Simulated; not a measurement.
Entries from a set of simulations; values are calculated unless marked as measured.

```xyz
12
Lattice="-3.286 3.286 2.982 3.286 -3.286 2.982 3.286 3.286 -2.982" Properties=species:S:1:pos:R:3 pbc="T T T" subject="From HSE06 to G0W0: HfSiO4 (Hafnon)" method="G0W0 on HSE06, plane waves, PAW; PAW set soft_1 (and 1 further level or step)" program="unnamed code" settings_of_one_run="cutoff 420 eV, 4×4×4 k-mesh, PAW set soft 1, empty bands 328, screening cutoff 108 eV, screening contour deformation, QP bands (v4, c4)" cost="2 runs, 86 s in all on 1 × NVIDIA H100 80GB HBM3 (shared by 3 runs) with 4 threads of AMD EPYC 7R13 (Zen 3), shared host (the runs of this entry)" notes="In doubt: masses and optical values from hybrid runs of this build are listed as unsure (in some of the runs), which bears on the screening that GW takes from such a start. The cell and positions come from the Crystallography Open Database and are kept as given unless a step says otherwise. Limits: no spin-orbit coupling." hse06_gap_over_mesh_and_listed_points="7.273 eV, from k = (0.046, 0.046, -0.046) to k = (0.200, 0.300, 0.200)" g0w0_hse06_gap_over_all_13_irreducible_mesh_points="8.250 eV, from k = Γ to k = (0.000, 0.000, -0.500)" gw_settings="4×4×4 mesh, 328 empty bands, screening to 108 eV, PAW set soft_1 files" known_limits="finite bands, screening cutoff and k mesh; no spin-orbit coupling in G0W0"
Hf    0.000    3.286    1.491
Hf    0.000    0.000    0.000
Si    3.286    0.000    1.491
Si    0.000    0.000    2.982
O     3.286    2.074   -1.075
O     4.499    0.000    0.416
O     0.000    1.213    1.907
O     2.074    0.000    0.416
O     3.286    1.213    2.565
O     1.213    0.000    4.056
O     3.286   -1.213    2.565
O     2.074    3.286    1.075
```

[Paths, hosts, dates, memory and timing lines, banners, echoed tables and standing remarks are left out of the program output.]

[Logs are printed without paths, hosts, clocks, repeated set-up lines and the standing remarks that a program may print on its own settings, such as how far it seeks lower states.]

[Runs of the session that timed out or met a known fault of the program may be left out.]

[Cells called generated may have been cut or substituted from an entry of the Crystallography Open Database or the Materials Project.]

[Hosts, paths, dates, database ids (printed as entryN), source tags and the programs' standing remarks are cut or masked in the printed files.]
